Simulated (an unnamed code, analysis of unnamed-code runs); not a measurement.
# An added electron started on Cr in NaCr3O8 (C2/m), part 2 of 2

Aim: the energy barrier that a trapped electron meets when it moves from one Cr atom to another one nearby in NaCr3O8 (C2/m). The model is a cell of 48 host atoms.

unnamed code; plane-wave PAW DFT, PBEsol+U; relaxation of all atoms of a supercell at fixed charge in a uniform background; PAW set soft_1.

So far. Step 2 (The cell without the carrier): The largest displacement from an ideal site is 0.019 Å.

**3. The electron on the first site**

The nearest neighbour or neighbours of the site start displaced and the site's starting moment is changed by the carrier's spin, since a carrier doesn't trap itself in the undistorted lattice.

A.relax/input.yaml

```yaml
crystal:
  lattice:
    - [0.00130004, 5.46283511, 6.88651859]
    - [8.52074141, 0.0, 6.90280345]
    - [8.51944137, 5.46283511, 0.01628487]
  atoms:
    - { symbol: Na, position: [0.249881, 0.250232, 0.24952] }
    - { symbol: Na, position: [0.251239, 0.249916, 0.748411] }
    - { symbol: Na, position: [0.75112, 0.749902, 0.248762] }
    - { symbol: Na, position: [0.750067, 0.750119, 0.749662] }
    - { symbol: Cr, position: [0.000731, 0.000161, -0.000902], spin: 1.0 }
    - { symbol: Cr, position: [0.000423, 5.5e-05, 0.499187], spin: 1.0 }
    - { symbol: Cr, position: [0.500334, 0.499445, -0.000506], spin: 1.0 }
    - { symbol: Cr, position: [0.500693, 0.500717, 0.498994], spin: 2.0 }
    - { symbol: Cr, position: [0.208804, 0.567254, 0.29134], spin: 1.0 }
    - { symbol: Cr, position: [0.20875, 0.567572, 0.790577], spin: 1.0 }
    - { symbol: Cr, position: [0.708706, 0.066988, 0.29117], spin: 1.0 }
    - { symbol: Cr, position: [0.708799, 0.067758, 0.790776], spin: 1.0 }
    - { symbol: Cr, position: [0.292211, 0.933264, 0.207168], spin: 1.0 }
    - { symbol: Cr, position: [0.292721, 0.932351, 0.707344], spin: 1.0 }
    - { symbol: Cr, position: [0.792351, 0.432871, 0.207222], spin: 1.0 }
    - { symbol: Cr, position: [0.792329, 0.432746, 0.707657], spin: 1.0 }
    - { symbol: O, position: [0.361074, 0.585085, 0.139021] }
    - { symbol: O, position: [0.352521, 0.591922, 0.646842] }
    - { symbol: O, position: [0.86098, 0.085709, 0.138668] }
    - { symbol: O, position: [0.861191, 0.085962, 0.638483] }
    - { symbol: O, position: [0.13979, 0.914555, 0.359542] }
    - { symbol: O, position: [0.140433, 0.914476, 0.859663] }
    - { symbol: O, position: [0.648842, 0.40972, 0.350943] }
    - { symbol: O, position: [0.639949, 0.413687, 0.860111] }
    - { symbol: O, position: [0.356364, 0.077425, 0.143214] }
    - { symbol: O, position: [0.357618, 0.076369, 0.642558] }
    - { symbol: O, position: [0.856831, 0.577318, 0.142024] }
    - { symbol: O, position: [0.856504, 0.576664, 0.644279] }
    - { symbol: O, position: [0.144103, 0.423016, 0.356364] }
    - { symbol: O, position: [0.145172, 0.423207, 0.854141] }
    - { symbol: O, position: [0.645204, 0.922095, 0.355983] }
    - { symbol: O, position: [0.643919, 0.924012, 0.854814] }
    - { symbol: O, position: [0.212035, 0.994171, 0.035028] }
    - { symbol: O, position: [0.212157, 0.993014, 0.535577] }
    - { symbol: O, position: [0.711832, 0.492844, 0.035851] }
    - { symbol: O, position: [0.724868, 0.494019, 0.537412] }
    - { symbol: O, position: [0.037076, 0.758944, 0.210679] }
    - { symbol: O, position: [0.036413, 0.758849, 0.710657] }
    - { symbol: O, position: [0.536256, 0.258205, 0.210823] }
    - { symbol: O, position: [0.539427, 0.244754, 0.723381] }
    - { symbol: O, position: [0.276571, 0.507224, 0.460662] }
    - { symbol: O, position: [0.2886, 0.506552, 0.96296] }
    - { symbol: O, position: [0.78872, 0.007039, 0.462824] }
    - { symbol: O, position: [0.789388, 0.006417, 0.962932] }
    - { symbol: O, position: [0.462021, 0.756576, 0.274538] }
    - { symbol: O, position: [0.46438, 0.740581, 0.787942] }
    - { symbol: O, position: [0.96429, 0.241329, 0.287816] }
    - { symbol: O, position: [0.96437, 0.241312, 0.787429] }
total_charge: -1
basis:
  ecutwfc: 420
  xc_grid: 2
hamiltonian:
  xc: pbesol
  hubbard:
    sites: [{ species: Cr, l: d, u_eff: 4.5 }]
    projectors: ortho-atomic
  pseudopotentials: { kind: paw, paw: { folder: soft_1 }, xc_functional: pbe }
kpoints:
  mp_grid: { grid: [1, 1, 1] }
magnetization:
  spin_polarized: true
  initial_magnetization: 13
  spin_locking: { lock_magnetization: hard }
scf:
  occupations: { method: fermi_dirac, width: 0.01 }
  max_iter: 120
  lower_state_search: "off"
output:
  forces: true
relax:
  f_tol: 0.015
  max_steps: 70
  escape_saddle: false
checkpoint:
  write: "../A.relax.run"
  compress: false
  write_wavefunctions: true
  write_every: 100000
```

Launch:

```bash
$ dft run input.yaml --threads 8 --pin off --max-ram 18841MiB --backend cpu --events-out ev --progress --plain --runs-dir out
```

Numbers of over 12 decimals in the logs are rounded to 6 here.

The program printed:

```text
[...]
Crystal: 48 atoms, lattice volume = 641.001 Å³
Basis set: ecut = 420 eV, 12521 PW (Γ), exchange–correlation on 120×150×144 points (8 copies of the dense FFT grid, shifted against one another)
Bands: 253, of which v1, the nominal top of the filled ones, is band 199 counted from 1 (198 counted from 0)
Symmetry: 1 space group operations
[...]
k-points: 1
[...]
Starting moments: Σ|m| = 13 μB on 12 of 48 sites
[...]
SCF iter   1: F=—  HF=-63983.375728 eV  |F-HF|=—  |Δ(HF+E_count)|=         —  Δρ=7.96e-2 (↑7.96e-2 ↓5.86e-2)  dr2=7.08e1  dr2_m=1.26e1  M=13.000 μB ∫|m|=18.054 μB  β_m=0.30  ethr=3.10e-3  ⟨swp⟩=5.0  Hψ=1635  notcnv=0  defer=30
[...]
SCF iter  26: F=-63987.603950 eV  HF=-63987.603948 eV  |F-HF|=1.98e-6  |Δ(HF+E_count)|=   3.17e-6  Δρ=2.60e-5 (↑2.60e-5 ↓6.88e-6)  dr2=2.73e-6  dr2_m=1.21e-6  M=13.000 μB ∫|m|=15.782 μB  ethr=1.03e-9  ⟨swp⟩=3.0  Hψ=1016  notcnv=0
SCF 1 converged in 26 iterations: F = -63987.603950 eV  dr2 = 2.73e-6
[...]
relax step   1: F+E_penalty+E_count = -63987.60395046 eV  Δ(F+E_penalty+E_count) = +0.000e0 eV  max|allowed force component| = 3.045e0 eV/Å  Δτ_max = 0.0000 Å  (26 SCF iters, dr2 threshold 5.63e-6 eV, accepted)
[...]
relax step   2: F+E_penalty+E_count = -63988.24575317 eV  Δ(F+E_penalty+E_count) = -6.418e-1 eV  max|allowed force component| = 1.384e0 eV/Å  Δτ_max = 0.0430 Å  (9 SCF iters, dr2 threshold 1.00e-4 eV, accepted)
relax step   3: F+E_penalty+E_count = -63988.65896599 eV  Δ(F+E_penalty+E_count) = -4.132e-1 eV  max|allowed force component| = 1.456e0 eV/Å  Δτ_max = 0.0592 Å  (30 SCF iters, dr2 threshold 1.00e-4 eV, accepted)
relax step   4: F+E_penalty+E_count = -63988.35690232 eV  Δ(F+E_penalty+E_count) = +3.021e-1 eV  max|allowed force component| = 2.052e0 eV/Å  Δτ_max = 0.1503 Å  (13 SCF iters, dr2 threshold 1.00e-4 eV, rejected (line search))
relax step   5: F+E_penalty+E_count = -63988.82899749 eV  Δ(F+E_penalty+E_count) = -1.700e-1 eV  max|allowed force component| = 3.575e-1 eV/Å  Δτ_max = 0.0734 Å  (27 SCF iters, accepted)
relax step   6: F+E_penalty+E_count = -63988.85097796 eV  Δ(F+E_penalty+E_count) = -2.198e-2 eV  max|allowed force component| = 2.526e-1 eV/Å  Δτ_max = 0.0695 Å  (20 SCF iters, dr2 threshold 7.99e-6 eV, accepted)
relax step   7: F+E_penalty+E_count = -63988.86739601 eV  Δ(F+E_penalty+E_count) = -1.642e-2 eV  max|allowed force component| = 1.640e-1 eV/Å  Δτ_max = 0.0141 Å  (15 SCF iters, dr2 threshold 3.99e-6 eV, accepted)
relax step   8: F+E_penalty+E_count = -63988.88141856 eV  Δ(F+E_penalty+E_count) = -1.402e-2 eV  max|allowed force component| = 1.916e-1 eV/Å  Δτ_max = 0.0288 Å  (14 SCF iters, dr2 threshold 1.13e-5 eV, accepted)
relax step   9: F+E_penalty+E_count = -63988.88626287 eV  Δ(F+E_penalty+E_count) = -4.844e-3 eV  max|allowed force component| = 6.587e-2 eV/Å  Δτ_max = 0.0068 Å  (7 SCF iters, dr2 threshold 1.55e-5 eV, accepted)
relax step  10: F+E_penalty+E_count = -63988.88734533 eV  Δ(F+E_penalty+E_count) = -1.082e-3 eV  max|allowed force component| = 1.841e-2 eV/Å  Δτ_max = 0.0061 Å  (13 SCF iters, dr2 threshold 5.13e-7 eV, accepted)
SCF iter   1: F=—  HF=-63988.886807 eV  |F-HF|=—  |Δ(HF+E_count)|=         —  Δρ=1.41e-4 (↑1.41e-4 ↓8.90e-5)  dr2=1.98e-4  dr2_m=3.57e-5  M=13.000 μB ∫|m|=17.449 μB  β_m=0.30  ethr=3.24e-7  ⟨swp⟩=4.0  Hψ=1088  notcnv=0  defer=85
[...]
SCF iter  13: F=-63988.887441 eV  HF=-63988.887441 eV  |F-HF|=1.28e-8  |Δ(HF+E_count)|=   6.05e-9  Δρ=9.88e-7 (↑9.69e-7 ↓9.88e-7)  dr2=1.99e-8  dr2_m=1.95e-9  M=13.000 μB ∫|m|=17.441 μB  ethr=2.52e-11  ⟨swp⟩=3.0  Hψ=1231  notcnv=0
SCF 11 converged in 13 iterations: F = -63988.887441 eV  dr2 = 1.99e-8
relax step  11: F+E_penalty+E_count = -63988.88744071 eV  Δ(F+E_penalty+E_count) = -9.538e-5 eV  max|allowed force component| = 1.302e-2 eV/Å  Δτ_max = 0.0026 Å  (13 SCF iters, accepted)
NSCF: frozen V_eff on 1 k-points
[...]
SCF converged after 13 iterations
Stability checked in part: among states of this total moment the steps that led to this state did not find it unstable. No probe was made; neither looks for a lower state of another moment (fixed_total_moment; see scf.lower_state_search)
Magnetization: 13.0000 μB (205.0000 up, 192.0000 down)
Absolute magnetization: 17.4423 μB (∫|ρ↑−ρ↓|, with the PAW one-centre terms)
[...]
Per-site moments (μB) at R_I (Å): [(0.000219102, 0.980036), (0.000213992, 0.978766), (0.000226521, 0.983187), [... 45 left out ...]
Free energy (F): -63988.887441 eV
[...]
Internal energy: -63988.887441 eV  (E = F + TS)
E sigma→0 (E₀):  -63988.887441 eV
Fermi energy:    5.616045 (↑ 5.616045, ↓ 4.884029) eV
[...]
--- Forces (eV/Å), atoms counted from 1 ---
  atom   1  Na    -0.00011361    -0.00145243     0.00055447
  atom   2  Na     0.00078657     0.00070420    -0.00072792
  [... 5 atoms left out ...]
  atom   8  Cr     0.00632919    -0.00269547    -0.00452262
  [... 4 atoms left out ...]
  atom  13  Cr    -0.00479802    -0.00102518     0.00369794
  [... 4 atoms left out ...]
  atom  18  O     -0.01302120    -0.00082807     0.01204495
  [... 2 atoms left out ...]
  atom  21  O      0.00769668     0.00225010    -0.00360475
  [... 1 atom left out ...]
  atom  23  O     -0.00497093    -0.00042946    -0.00009717
  [... 1 atom left out ...]
  atom  25  O      0.00615267     0.00019579     0.00395023
  [... 7 atoms left out ...]
  atom  33  O     -0.00499359    -0.00535914    -0.00156611
  [... 2 atoms left out ...]
  atom  36  O     -0.00077259     0.00381350     0.00119437
  [... 4 atoms left out ...]
  atom  41  O      0.00004707     0.00046026     0.00002981
  [... 3 atoms left out ...]
  atom  45  O     -0.00362141     0.00326684    -0.00022147
  [... 3 atoms left out ...]
  max |Σ_I F_I| component: 2.33e-6 eV/Å
--- Band table (eV) ---
[...]
Occupation matrices written to <dir>
--- Relaxed structure (11 steps of the walk, 10 accepted, 0 SCFs on fresh bases) ---
  F+E_penalty+E_count = -63988.88744071 eV   max|allowed force component| = 1.302e-2 eV/Å
  atoms:
    - { symbol: Na, position: [0.252925, 0.249983, 0.245373] }
    - { symbol: Na, position: [0.247671, 0.250862, 0.752586] }
    [... 5 atoms left out ...]
    - { symbol: Cr, position: [0.499426, 0.501118, 0.500070] }
    [... 4 atoms left out ...]
    - { symbol: Cr, position: [0.293438, 0.932938, 0.206422] }
    [... 4 atoms left out ...]
    - { symbol: O, position: [0.361828, 0.587218, 0.637176] }
    [... 2 atoms left out ...]
    - { symbol: O, position: [0.139732, 0.912551, 0.361480] }
    [... 1 atom left out ...]
    - { symbol: O, position: [0.639789, 0.413424, 0.360163] }
    [... 1 atom left out ...]
    - { symbol: O, position: [0.356355, 0.078196, 0.143935] }
    [... 7 atoms left out ...]
    - { symbol: O, position: [0.212153, 0.994112, 0.033679] }
    [... 2 atoms left out ...]
    - { symbol: O, position: [0.712429, 0.493848, 0.533840] }
    [... 4 atoms left out ...]
    - { symbol: O, position: [0.288439, 0.505030, 0.463282] }
    [... 3 atoms left out ...]
    - { symbol: O, position: [0.466020, 0.740121, 0.287038] }
    [... 3 atoms left out ...]
```

Wall time 70 s (8 threads of Arm Neoverse V2, shared host); peak memory 1.4 GiB.

Step by step:

```csv
step,energy less that of the first step (eV),largest force component (eV/Å)
1,0.0000,3.0448
2,-0.6418,1.3838
3,-1.0550,1.4558
4,-0.7530,2.0521
5,-1.2250,0.3575
6,-1.2470,0.2526
7,-1.2634,0.1640
8,-1.2775,0.1916
9,-1.2823,0.0659
10,-1.2834,0.0184
11,-1.2835,0.0130
```

Relaxation step 4 was tried and not accepted.

The atoms that moved most (Å):

```csv
atom,dx,dy,dz,length
O45,-0.034,0.090,-0.086,0.129
O36,-0.032,-0.087,-0.087,0.127
O18,-0.122,-0.002,0.031,0.126
O23,0.110,0.001,-0.037,0.116
O40,0.004,-0.080,0.066,0.104
O41,0.004,0.079,0.067,0.104
Na2,0.044,0.003,-0.018,0.047
Na1,-0.037,-0.006,0.019,0.043
```

The moves above count from the input, in which the site's nearest neighbours were already displaced; the distances below compare with the cell without the carrier.

Distances from Cr8 without and with the electron:

```csv
atom,without (Å),with (Å)
O18,1.95,1.93
O23,1.95,1.97
O45,1.97,1.97
O36,1.97,1.97
O41,1.97,1.99
O40,1.97,1.99
```

The largest changes of the moments are 0.31 μB on Cr10, 0.29 μB on Cr13 and 0.25 μB on Cr16. The carrier did not stay on the chosen site.

**4. Outcome**

| Property | Result |
| --- | --- |
| carrier trapped on the chosen site | no |
| size of the moment change on that site | 0.02 μB |

What this shows: With PBEsol+U (4.5 eV) (Cr d 4.5 eV) the electron does not stay on the chosen Cr atom: it is spread over about 10 atoms in effect, so no hop between such sites was computed. The magnetic order was assumed and need not be the ground state; parallel spins on neighbours help a carrier to spread. The search for lower electronic states was switched off. Another U, a hybrid or another start may give another answer. Limits: sampling at the zone centre alone can move energies of charged and open-shell states by tenths of an eV or more in cells of this size; the images are only 8.8 Å apart; gap and trapping depend on the U chosen (Cr d 4.5 eV).

[Logs are printed without paths, hosts, clocks, repeated set-up lines and the standing remarks that a program may print on its own settings, such as how far it seeks lower states.]

[Hosts, paths, dates, database ids (printed as entryN), source tags and the programs' standing remarks are cut or masked in the printed files.]
